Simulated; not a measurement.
## Optical response of a layer of NiHS2 (model structure)

A sheet has no bulk dielectric constant, so the results for NiHS2 (model structure) are given per area. The structure is a model built here, which may or may not match a known phase.

Main program and level: unnamed code; DFT, PBE+U, plane-wave PAW, default files, scalar-relativistic, independent-particle optical response without local fields.

Report form: the programs' logs are mostly left out.

**1. The structure**

The cell holds 4 atoms: 1 Ni, 2 S and 1 H. Cell: a = 3.707 Å, b = 3.707 Å, c = 31.244 Å, α = 90.0°, β = 90.0°, γ = 60.0°. All O replaced by S in a single layer of NiHO2. Vacuum lies along c. The height across the vacuum is the one that the program set for its solve, not the one typed.

**2. Relaxation**

The structure was built or cut out here, so it is relaxed before any spectrum is computed.

This step: DFT, PBE+U, plane-wave PAW, default files, scalar-relativistic, relaxation.

Input file input.yaml:

```yaml
crystal:
  lattice:
    - [3.70711275, 0.0, 0.0]
    - [1.85355638, 3.21045382, 0.0]
    - [0.0, 0.0, 18.99039193]
  atoms:
    - { symbol: Ni, position: [0.66666667, 0.66666667, 0.46700323], spin: 1.0 }
    - { symbol: S, position: [0.0, 0.0, 0.4020073] }
    - { symbol: S, position: [0.33333333, 0.33333333, 0.53354898] }
    - { symbol: H, position: [0.33333333, 0.33333333, 0.5979927] }
  periodic: [true, true, false]
magnetization:
  spin_polarized: true
kpoints:
  mp_grid: { grid: [8, 8, 1] }
scf:
  occupations: { method: fermi_dirac, width: 0.05 }
hamiltonian:
  xc: pbe
  pseudopotentials: { kind: paw }
  hubbard: [{ species: Ni, l: d, u_eff: 6.2 }]
output:
  forces: true
  stress: true
relax:
  f_tol: 0.02
  max_steps: 50
  cell: {}
```

On the command line:

```console
$ dft run input.yaml --threads 4 --pin off --max-ram 8192MiB --backend cpu --events-out ev --progress --plain --runs-dir out
```

It took 61 s on 4 threads of Intel Xeon Platinum 8259CL at 2.50GHz (Skylake/Cascade Lake), shared host; peak memory 0.81 GiB; 3.6 min of CPU time.

With the open boundary the program solves in a cell lengthened to 31.2 Å along the normal; volumes below are of that cell.

The steps of the relaxation:

```csv
step,energy less that of the first step (eV),largest force component (eV/Å),volume (Å³)
1,0.0000,5.1580,371.85
2,-0.3009,2.2118,359.64
3,-0.4138,0.4021,339.97
4,-0.4175,0.0916,336.46
5,-0.4179,0.0767,336.88
6,-0.4183,0.0304,337.19
7,-0.4183,0.0003,337.55
8*,-0.4162,0.0012,337.55
8*,-0.4162,0.0012,337.55
```

Relaxation steps marked * repeat the geometry before them on a plane-wave basis chosen anew for their cell, so energy and pressure can jump there.

The run keeps the 6 symmetry operations that it works with, so distortions that break them were not tested.

```csv
cell as run,before,after,change
a (Å),3.707,3.532,-4.7 %
b (Å),3.707,3.532,-4.7 %
```

The atoms that moved most (Å, along periodic axes as changes of fractional coordinates times the final cell, across vacuum about the mean position):

```csv
atom,dx,dy,dz,length
H4,0.000,0.000,0.082,0.082
S3,0.000,0.000,-0.059,0.059
S2,0.000,0.000,-0.034,0.034
Ni1,0.000,0.000,0.011,0.011
```

Final coordinates:

```xyz
4
Lattice="3.5320 0.0000 0.0000 1.7660 3.0588 0.0000 0.0000 0.0000 31.2437" Properties=species:S:1:pos:R:3
Ni    3.5320    2.0392    8.8797
S     0.0000    0.0000    7.6004
S     1.7660    1.0196   10.0730
H     1.7660    1.0196   11.4382
```

The relaxation ends with a largest force component of 0.0012 eV/Å.

**3. Ground state and bands**

The self-consistent density comes first; it also tells whether there is a gap, which decides the occupations and the need for a Drude term.

This step: DFT, PBE+U, plane-wave PAW, default files, scalar-relativistic, ground state.

Input file input.yaml:

```yaml
crystal:
  lattice:
    - [3.5320134934, -2.8e-09, 0.0]
    - [1.7660067491, 3.0588134104, 0.0]
    - [0.0, 0.0, 31.2436791171]
  atoms:
    - { symbol: Ni, position: [0.6666666667, 0.6666666667, 0.2842077468], spin: 1.0 }
    - { symbol: S, position: [0.0, 0.0, 0.2432605692] }
    - { symbol: S, position: [0.3333333333, 0.3333333333, 0.3224016119] }
    - { symbol: H, position: [0.3333333333, 0.3333333333, 0.3660966809] }
  periodic: [true, true, false]
magnetization:
  spin_polarized: true
kpoints:
  mp_grid: { grid: [9, 9, 1] }
  band_path:
    path:
      - [0.0, 0.0, 0.0]
      - [0.0, -0.5, 0.0]
      - [0.33333333, -0.33333333, 0.0]
      - [0.0, 0.0, 0.0]
    npoints: 20
scf:
  occupations: { method: fermi_dirac, width: 0.05 }
  n_extra_bands: 8
hamiltonian:
  xc: pbe
  pseudopotentials: { kind: paw }
  hubbard: [{ species: Ni, l: d, u_eff: 6.2 }]
output:
  forces: true
  stress: true
  populations: true
  write_bands: true
```

Elapsed: 28 s, on 4 threads; peak memory 1.1 GiB; 93 s of CPU time.

This step gave:

```
free energy            : -7657.6136 eV
Fermi energy           : -5.125 eV
magnetization          : 1.000 μB
absolute magnetization : 1.822 μB
site moments           : 1.317, -0.2598, 0.008846, 0.01110 μB
electrons              : 31
symmetry operations    : 6
gap on the path        : 0 eV
```

There are states at the Fermi level within the smearing, so the occupations stay smeared and the carriers get a Drude term. The cell is left with forces up to 0.01 eV/Å after its relaxation.

Both spins together. Electronic bands along the path, in eV, zero at the Fermi level; # counts the bands kept:

```csv
point,#18,#19,#20,#21,#22,#23,#24,#25
Γ,-0.45,-0.32,-0.32,0.85,0.85,2.39,2.39,2.47
halfway,-1.28,-1.02,-0.98,-0.54,0.69,1.66,2.31,3.24
M,-2.09,-1.75,-1.25,-0.24,0.57,1.92,2.31,4.32
halfway,-2.27,-2.06,-1.29,-0.43,0.07,1.82,2.01,4.45
K,-2.53,-2.38,-1.35,-1.06,0.05,1.68,1.93,4.57
halfway,-1.30,-1.16,-1.01,-0.16,0.06,1.82,1.95,3.47
Γ,-0.45,-0.32,-0.32,0.85,0.85,2.39,2.39,2.47
```

**4. Spectrum**

The spectrum is a sum over vertical transitions between filled and empty bands at the fixed density, so many empty bands are needed.

This step: DFT, PBE+U, plane-wave PAW, default files, scalar-relativistic, independent-particle optical response without local fields.

input.yaml, the sections that differ from step 3:

```yaml
kpoints:
  mp_grid: { grid: [11, 11, 1] }
scf:
  occupations: { method: fermi_dirac, width: 0.1 }
output:
  optics:
    e_range: [0, 10]
    de: 0.05
    sigma: 0.1
    drude_damping: 0.03
    nscf_kmesh: { grid: [21, 21, 1] }
    bands: { spectra_wanted_up_to: 10 }
# crystal, magnetization, hamiltonian: as in step 3
```

It took 2.2 min on 4 threads; peak memory 3.3 GiB.

Read-outs, printed or worked out from the files:

| Item | Value |
| --- | --- |
| magnetization | 1.005 μB |
| absolute magnetization | 1.819 μB |
| site moments | 1.319, -0.2566, 0.008748, 0.01039 μB |
| strongest absorbance peak | 9.281 eV |
| peak absorbance | 13.23 % |
| bands summed | 56 |
| spectra valid up to | 16.12 eV |
| program's estimate of the k-sum error in Im epsilon | 0.14 % |
| electrons in the f-sum | 14.50 |

The absorbance of the free sheet, E ∥ x or y has structure finer than the step of the table below, so its rows give means over 0.25 eV, whole bins alone (the curve runs from 0.3 to 10 eV). Peaks (eV: height): 0.500: 10.5, 2.850: 7.64, 4.700: 6.16, 6.700: 12.3, 7.750: 12.6, 8.600: 12.9, 9.300: 13.2.

The absorbance of the free sheet, E ∥ x or y by photon energy; means over each step:

```
photon energy (eV)  absorbance of the free sheet, E ∥ x or y (%)
              0.50                                          8.96
              0.75                                          4.77
              1.00                                          3.68
              1.25                                          3.20
              1.50                                          2.72
              1.75                                          1.85
              2.00                                          1.12
              2.25                                          1.20
              2.50                                          3.14
              2.75                                          5.89
              3.00                                          6.05
              3.25                                          5.32
              3.50                                          3.93
              3.75                                          2.69
              4.00                                          3.05
              4.25                                          3.98
              4.50                                          5.55
              4.75                                          5.02
              5.00                                          2.88
              5.25                                          2.95
              5.50                                          3.00
              5.75                                          3.01
              6.00                                          2.85
              6.25                                          3.92
              6.50                                          8.01
              6.75                                          10.7
              7.00                                          7.90
              7.25                                          8.01
              7.50                                          9.46
              7.75                                          12.1
              8.00                                          11.3
              8.25                                          11.2
              8.50                                          12.3
              8.75                                          11.8
              9.00                                          11.2
              9.25                                          12.9
              9.50                                          12.2
              9.75                                          11.7
```

The Im polarisability per area, E ∥ x or y has structure finer than the step of the table below, so its rows give means over 0.25 eV, whole bins alone (the curve runs from 0.3 to 10 eV). Peaks (eV: height): 0.450: 40.6.

The Im polarisability per area, E ∥ x or y by photon energy; means over each step:

```
photon energy (eV)  Im polarisability per area, E ∥ x or y (Å)
              0.50                                        32.0
              0.75                                        10.8
              1.00                                        6.09
              1.25                                        4.15
              1.50                                        2.96
              1.75                                        1.71
              2.00                                       0.896
              2.25                                       0.846
              2.50                                        2.03
              2.75                                        3.57
              3.00                                        3.39
              3.25                                        2.72
              3.50                                        1.85
              3.75                                        1.16
              4.00                                        1.24
              4.25                                        1.53
              4.50                                        2.06
              4.75                                        1.76
              5.00                                       0.932
              5.25                                       0.910
              5.50                                       0.883
              5.75                                       0.847
              6.00                                       0.768
              6.25                                        1.03
              6.50                                        2.12
              6.75                                        2.81
              7.00                                        1.93
              7.25                                        1.89
              7.50                                        2.20
              7.75                                        2.79
              8.00                                        2.52
              8.25                                        2.41
              8.50                                        2.60
              8.75                                        2.41
              9.00                                        2.21
              9.25                                        2.53
              9.50                                        2.32
              9.75                                        2.14
```

The Re polarisability per area, E ∥ x or y by photon energy:

```
photon energy (eV)  Re polarisability per area, E ∥ x or y (Å)
              0.50                                       -12.9
              0.75                                       -10.7
              1.00                                       -6.02
              1.25                                       -2.70
              1.50                                       -2.61
              1.75                                       -1.61
              2.00                                      -0.204
              2.25                                        1.22
              2.50                                        2.07
              2.75                                        2.58
              3.00                                      -0.184
              3.25                                      0.0139
              3.50                                      -0.506
              3.75                                       0.148
              4.00                                       0.594
              4.25                                        1.31
              4.50                                       0.414
              4.75                                      -0.312
              5.00                                       0.295
              5.25                                       0.571
              5.50                                       0.830
              5.75                                        1.01
              6.00                                        1.29
              6.25                                        2.05
              6.50                                        2.25
              6.75                                       0.612
              7.00                                       0.833
              7.25                                        1.01
              7.50                                        1.31
              7.75                                       0.799
              8.00                                       0.509
              8.25                                       0.354
              8.50                                       0.364
              8.75                                      -0.217
              9.00                                      0.0348
              9.25                                      -0.144
              9.50                                      -0.533
              9.75                                      -0.667
             10.00                                      -0.623
```

**5. Results**

```
gap on the path           : 0 eV
strongest absorbance peak : 9.28 eV
peak absorbance           : 13.2 %
```

**Reading.** At this level (PBE+U, independent particles) the NiHS2 sheet is metallic or nearly so and absorbs 1.1 % of green light at normal incidence. In the base run the highest peak of the absorbance, the carriers’ rise at the lowest energies apart, is 13.2 % of normally incident light, at 9.28 eV (E ∥ x, up to 10 eV). The carriers' damping of 0.03 eV is typed, not computed; it shapes the response at the lowest energies. The magnetic state comes from one start and need not be the lowest. In the base run the cell is 31.2 Å high, and the in-plane polarisability is (ε − 1) times that height over 4π; a run in another cell uses its own height. The Fermi-Dirac width of 0.1 eV acts as an electron temperature of 1200 K in the carriers' term.

[Logs are printed without paths, hosts, clocks, repeated set-up lines and the standing remarks that a program may print on its own settings, such as how far it seeks lower states.]

[Hosts, paths, dates, database ids (printed as entryN), source tags and the programs' standing remarks are cut or masked in the printed files.]
